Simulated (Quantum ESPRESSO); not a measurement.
# NaFeAs: parallel and opposed starts, part 2 of 2

Does NaFeAs prefer parallel or opposed moments, or none?

Quantum ESPRESSO 7.5; LDA; plane waves with GBRV 1.5 LDA potentials, no spin-orbit coupling.

So far, absolute magnetization (μB): step 2 (start 1: ferro ++) 4.81.

**3. Start 2: antiferro +−**

pw.in

```
&CONTROL
  calculation = 'scf'
  prefix = 'pwscf'
  outdir = './tmp'
  pseudo_dir = './pseudo'
  disk_io = 'nowf'
/
&SYSTEM
  ibrav = 0
  celldm(1) = 8
  nat = 6
  ntyp = 4
  ecutwfc = 40
  ecutrho = 280
  nbnd = 40
  occupations = 'smearing'
  smearing = 'fd'
  degauss = 0.00734986
  nspin = 2
  starting_magnetization(1) = 0
  starting_magnetization(2) = 0.175
  starting_magnetization(3) = -0.175
  starting_magnetization(4) = 0
/
&ELECTRONS
  conv_thr = 1.2d-08
  electron_maxstep = 150
  mixing_beta = 0.3
/
ATOMIC_SPECIES
Na     22.9898 na_lda_v1.5.uspp.F.UPF
Fe1    55.8450 fe_lda_v1.5.uspp.F.UPF
Fe2    55.8450 fe_lda_v1.5.uspp.F.UPF
As     74.9216 as_lda_v1.uspp.F.UPF
CELL_PARAMETERS alat
   0.9157536549487    0.0000000000000    0.0000000000000
   0.0000000000000    0.9157536549487    0.0000000000000
   0.0000000000000    0.0000000000000    1.7296111017104
ATOMIC_POSITIONS crystal
Na      0.0000000000    0.5000000000    0.3571843000
Na      0.5000000000    0.0000000000    0.6428157000
Fe1     0.0000000000    0.0000000000    0.0000000000
Fe2     0.5000000000    0.5000000000    0.0000000000
As      0.5000000000    0.0000000000    0.2137191700
As      0.0000000000    0.5000000000    0.7862808300
K_POINTS automatic
8 8 4 0 0 0
```

Started as:

```console
> OMP_NUM_THREADS=1 mpirun -n 4 pw.x -nk 4 -in pw.in > pw.out
```

What it wrote:

```text
[banner, memory and clock lines left out]
Program PWSCF v.7.5 starts

     Message from routine setup:
     using ibrav=0 with symmetry is DISCOURAGED, use correct ibrav instead

     bravais-lattice index     =            0
     lattice parameter (alat)  =       8.0000  a.u.
     unit-cell volume          =     742.6356 (a.u.)^3
     number of atoms/cell      =            6
     number of atomic types    =            4
     number of electrons       =        60.00
     number of Kohn-Sham states=           40
     kinetic-energy cutoff     =      40.0000  Ry
     charge density cutoff     =     280.0000  Ry
     scf convergence threshold =      1.2E-08
     mixing beta               =       0.3000
     number of iterations used =            8  plain     mixing
     Exchange-correlation= SLA  PZ   NOGX NOGC
                           (   1   1   0   0   0   0   0)

     celldm(1)=   8.000000  celldm(2)=   0.000000  celldm(3)=   0.000000
     celldm(4)=   0.000000  celldm(5)=   0.000000  celldm(6)=   0.000000

     crystal axes: (cart. coord. in units of alat)
               a(1) = (   0.915754   0.000000   0.000000 )
               a(2) = (   0.000000   0.915754   0.000000 )
               a(3) = (   0.000000   0.000000   1.729611 )

     reciprocal axes: (cart. coord. in units 2 pi/alat)
               b(1) = (  1.091997  0.000000  0.000000 )
               b(2) = (  0.000000  1.091997  0.000000 )
               b(3) = (  0.000000  0.000000  0.578165 )

     PseudoPot. # 1 for Na read from file:
     na_lda_v1.5.uspp.F.UPF
     Pseudo is Ultrasoft, Zval =  9.0

     PseudoPot. # 2 for Fe read from file:
     fe_lda_v1.5.uspp.F.UPF
     Pseudo is Ultrasoft + core correction, Zval = 16.0

     PseudoPot. # 3 for Fe read from file:
     fe_lda_v1.5.uspp.F.UPF
     Pseudo is Ultrasoft + core correction, Zval = 16.0

     PseudoPot. # 4 for As read from file:
     as_lda_v1.uspp.F.UPF
     Pseudo is Ultrasoft + core correction, Zval =  5.0

     atomic species   valence    mass     pseudopotential
     Na                9.00    22.98980     Na( 1.00)
     Fe1              16.00    55.84500     Fe( 1.00)
     Fe2              16.00    55.84500     Fe( 1.00)
     As                5.00    74.92160     As( 1.00)

     Starting magnetic structure
     atomic species   magnetization
     Na              0.000
     Fe1             0.175
     Fe2            -0.175
     As              0.000

      8 Sym. Ops. (no inversion) found

   Cartesian axes

     site n.     atom                  positions (alat units)
         1        Na     tau(   1) = (   0.0000000   0.4578768   0.6177899  )
         2        Na     tau(   2) = (   0.4578768   0.0000000   1.1118212  )
         3        Fe1    tau(   3) = (   0.0000000   0.0000000   0.0000000  )
         4        Fe2    tau(   4) = (   0.4578768   0.4578768   0.0000000  )
         5        As     tau(   5) = (   0.4578768   0.0000000   0.3696510  )
         6        As     tau(   6) = (   0.0000000   0.4578768   1.3599601  )

     number of k points=    45  Fermi-Dirac smearing, width (Ry)=  0.0073
                       cart. coord. in units 2pi/alat
        k(    1) = (   0.0000000   0.0000000   0.0000000), wk =   0.0039062
        k(    2) = (   0.0000000   0.0000000   0.1445412), wk =   0.0078125
        k(    3) = (   0.0000000   0.0000000  -0.2890823), wk =   0.0039062
        k(    4) = (   0.0000000   0.1364996   0.0000000), wk =   0.0156250
        k(    5) = (   0.0000000   0.1364996   0.1445412), wk =   0.0312500
        [... 40 further k-points ...]

     Dense  grid:    58881 G-vectors     FFT dimensions: (  40,  40,  75)

     Smooth grid:    25375 G-vectors     FFT dimensions: (  30,  30,  60)

     Check: negative core charge=   -0.000017
     Generating pointlists ...
     new r_m :   0.2860 (alat units)  2.2884 (a.u.) for type    1
     new r_m :   0.2427 (alat units)  1.9419 (a.u.) for type    2
     new r_m :   0.2427 (alat units)  1.9419 (a.u.) for type    3
     new r_m :   0.2427 (alat units)  1.9419 (a.u.) for type    4

     Initial potential from superposition of free atoms

     starting charge      57.9885, renormalised to      60.0000
     Starting wfcs are   44 randomized atomic wfcs

     Self-consistent Calculation

     iteration #  1     ecut=    40.00 Ry     beta= 0.30
     Davidson diagonalization with overlap
     ethr =  1.00E-02,  avg # of iterations =  2.9

     total energy              =    -768.51272729 Ry
     estimated scf accuracy    <       6.96012757 Ry

     total magnetization       =    -0.00 Bohr mag/cell
     absolute magnetization    =     2.58 Bohr mag/cell

     iteration #  2     ecut=    40.00 Ry     beta= 0.30
     Davidson diagonalization with overlap
     ethr =  1.00E-02,  avg # of iterations =  3.5

     total energy              =    -767.82481586 Ry
     estimated scf accuracy    <      32.08961223 Ry

     total magnetization       =    -0.00 Bohr mag/cell
     absolute magnetization    =     2.38 Bohr mag/cell

     [... further iterations left out ...]

     iteration # 17     ecut=    40.00 Ry     beta= 0.30
     Davidson diagonalization with overlap
     ethr =  7.81E-11,  avg # of iterations =  1.0

     total energy              =    -770.58999311 Ry
     estimated scf accuracy    <       0.00000003 Ry

     total magnetization       =    -0.00 Bohr mag/cell
     absolute magnetization    =     4.67 Bohr mag/cell

     iteration # 18     ecut=    40.00 Ry     beta= 0.30
     Davidson diagonalization with overlap
     ethr =  4.28E-11,  avg # of iterations =  2.0

     Magnetic moment per site  (integrated on atomic sphere of radius R)
     atom   1 (R=0.286)  charge=  8.2805  magn=  0.0000
     atom   2 (R=0.286)  charge=  8.2805  magn=  0.0000
     atom   3 (R=0.243)  charge= 14.3804  magn=  2.1276
     atom   4 (R=0.243)  charge= 14.3804  magn= -2.1277
     atom   5 (R=0.243)  charge=  2.8284  magn=  0.0000
     atom   6 (R=0.243)  charge=  2.8284  magn=  0.0000

     End of self-consistent calculation

     [... lines left out ...]
     the Fermi energy is     7.9583 ev

!    total energy              =    -770.58999311 Ry
     estimated scf accuracy    <          2.5E-09 Ry
     smearing contrib. (-TS)   =      -0.01215801 Ry
     internal energy E=F+TS    =    -770.57783510 Ry

     The total energy is F=E-TS. E is the sum of the following terms:
     one-electron contribution =    -620.95615526 Ry
     hartree contribution      =     328.30673895 Ry
     xc contribution           =    -147.83553105 Ry
     ewald contribution        =    -330.09288774 Ry

     total magnetization       =    -0.00 Bohr mag/cell
     absolute magnetization    =     4.67 Bohr mag/cell

     convergence has been achieved in  18 iterations
```

It took 80 s on 4 MPI ranks of Intel Xeon Platinum 8488C (Sapphire Rapids), shared host; peak memory 0.77 GiB.

Spin moment in the atom's sphere by atom:

```tsv
atom	spin moment in the atom's sphere (μB)
Na1	0.00
Na2	0.00
Fe3	2.13
Fe4	-2.13
As5	0.00
As6	0.00
```

Read from the output:

* smearing term TS: 0.1654 eV
* magnetization: 0 μB
* absolute magnetization: 4.675 μB
* final state: antiferromagnetic

**4. Run 3, typed as no spin polarisation**

Changes to pw.in since step 3:

```diff
@@ -11,3 +11,3 @@
   nat = 6
-  ntyp = 4
+  ntyp = 3
   ecutwfc = 40
@@ -18,7 +18,2 @@
   degauss = 0.00734986
-  nspin = 2
-  starting_magnetization(1) = 0
-  starting_magnetization(2) = 0.175
-  starting_magnetization(3) = -0.175
-  starting_magnetization(4) = 0
 /
@@ -31,4 +26,3 @@
 Na     22.9898 na_lda_v1.5.uspp.F.UPF
-Fe1    55.8450 fe_lda_v1.5.uspp.F.UPF
-Fe2    55.8450 fe_lda_v1.5.uspp.F.UPF
+Fe     55.8450 fe_lda_v1.5.uspp.F.UPF
 As     74.9216 as_lda_v1.uspp.F.UPF
@@ -41,4 +35,4 @@
 Na      0.5000000000    0.0000000000    0.6428157000
-Fe1     0.0000000000    0.0000000000    0.0000000000
-Fe2     0.5000000000    0.5000000000    0.0000000000
+Fe      0.0000000000    0.0000000000    0.0000000000
+Fe      0.5000000000    0.5000000000    0.0000000000
 As      0.5000000000    0.0000000000    0.2137191700
```

What it wrote:

```text
     [... lines left out ...]
Program PWSCF v.7.5 starts
     [... lines left out ...]
     number of atoms/cell      =            6
     [... lines left out ...]
     number of electrons       =        60.00
     number of Kohn-Sham states=           40
     kinetic-energy cutoff     =      40.0000  Ry
     charge density cutoff     =     280.0000  Ry
     scf convergence threshold =      1.2E-08
     [... lines left out ...]
     16 Sym. Ops., with inversion, found ( 8 have fractional translation)
     [... lines left out ...]
     number of k points=    45  Fermi-Dirac smearing, width (Ry)=  0.0073
     [... lines left out ...]
     iteration # 13     ecut=    40.00 Ry     beta= 0.30
     [... lines left out ...]
     the Fermi energy is     7.8378 ev
!    total energy              =    -770.56322064 Ry
     estimated scf accuracy    <          6.8E-09 Ry
     smearing contrib. (-TS)   =      -0.01529517 Ry
     [... lines left out ...]
     convergence has been achieved in  13 iterations
```

Elapsed: 31 s, on 4 MPI ranks; peak memory 0.51 GiB; 2.1 min of CPU time.

Numbers from this step:

```yaml
smearing_term_ts: 0.2081 eV
final_state: non-magnetic (no spin polarisation)
```

**5. Energies of the orders**

An order is kept where moments of 0.15 μB or more survive with the typed signs; meshes match where a doubled cell samples the same k points as the first cell.

Orders:

```tsv
start	final state	typed order kept	energy over the lowest (meV a seeded atom)	largest site moment (μB)	net moment (μB a cell of the first run)	mesh matched	CPU time (s)
ferro ++	ferromagnetic	yes	53.75	2.2	4.467	yes	285.4
antiferro +-	antiferromagnetic	yes	0	2.128	0	yes	318.3
no spin polarisation	non-magnetic	-	182.1	0	0	yes	124.1
```

**6. Outcome**

```json
{
 "lowest state found": "antiferromagnetic (from antiferro +-)",
 "largest site moment": "2.13 μB",
 "next state with moments": "ferromagnetic, 53.7 meV a seeded atom higher",
 "state without moments": "182 meV a seeded atom higher"
}
```

**Reading.** This is the lowest of 3 collinear or spinless starts, no proof of the ground state. Energies are free energies at an electronic temperature of 1160 K, which lowers moments and differences where the moments are itinerant.

[Logs and program files are shortened in this print: banners, set-up blocks, solver, clock and traceback lines can be left out without a mark of their own.]

[Logs are printed without paths, hosts, clocks, repeated set-up lines and the standing remarks that a program may print on its own settings, such as how far it seeks lower states.]

[Hosts, paths, dates, database ids (printed as entryN), source tags and the programs' standing remarks are cut or masked in the printed files.]

[Where a cell is said to come from a database of computed structures, the database is the Materials Project.]
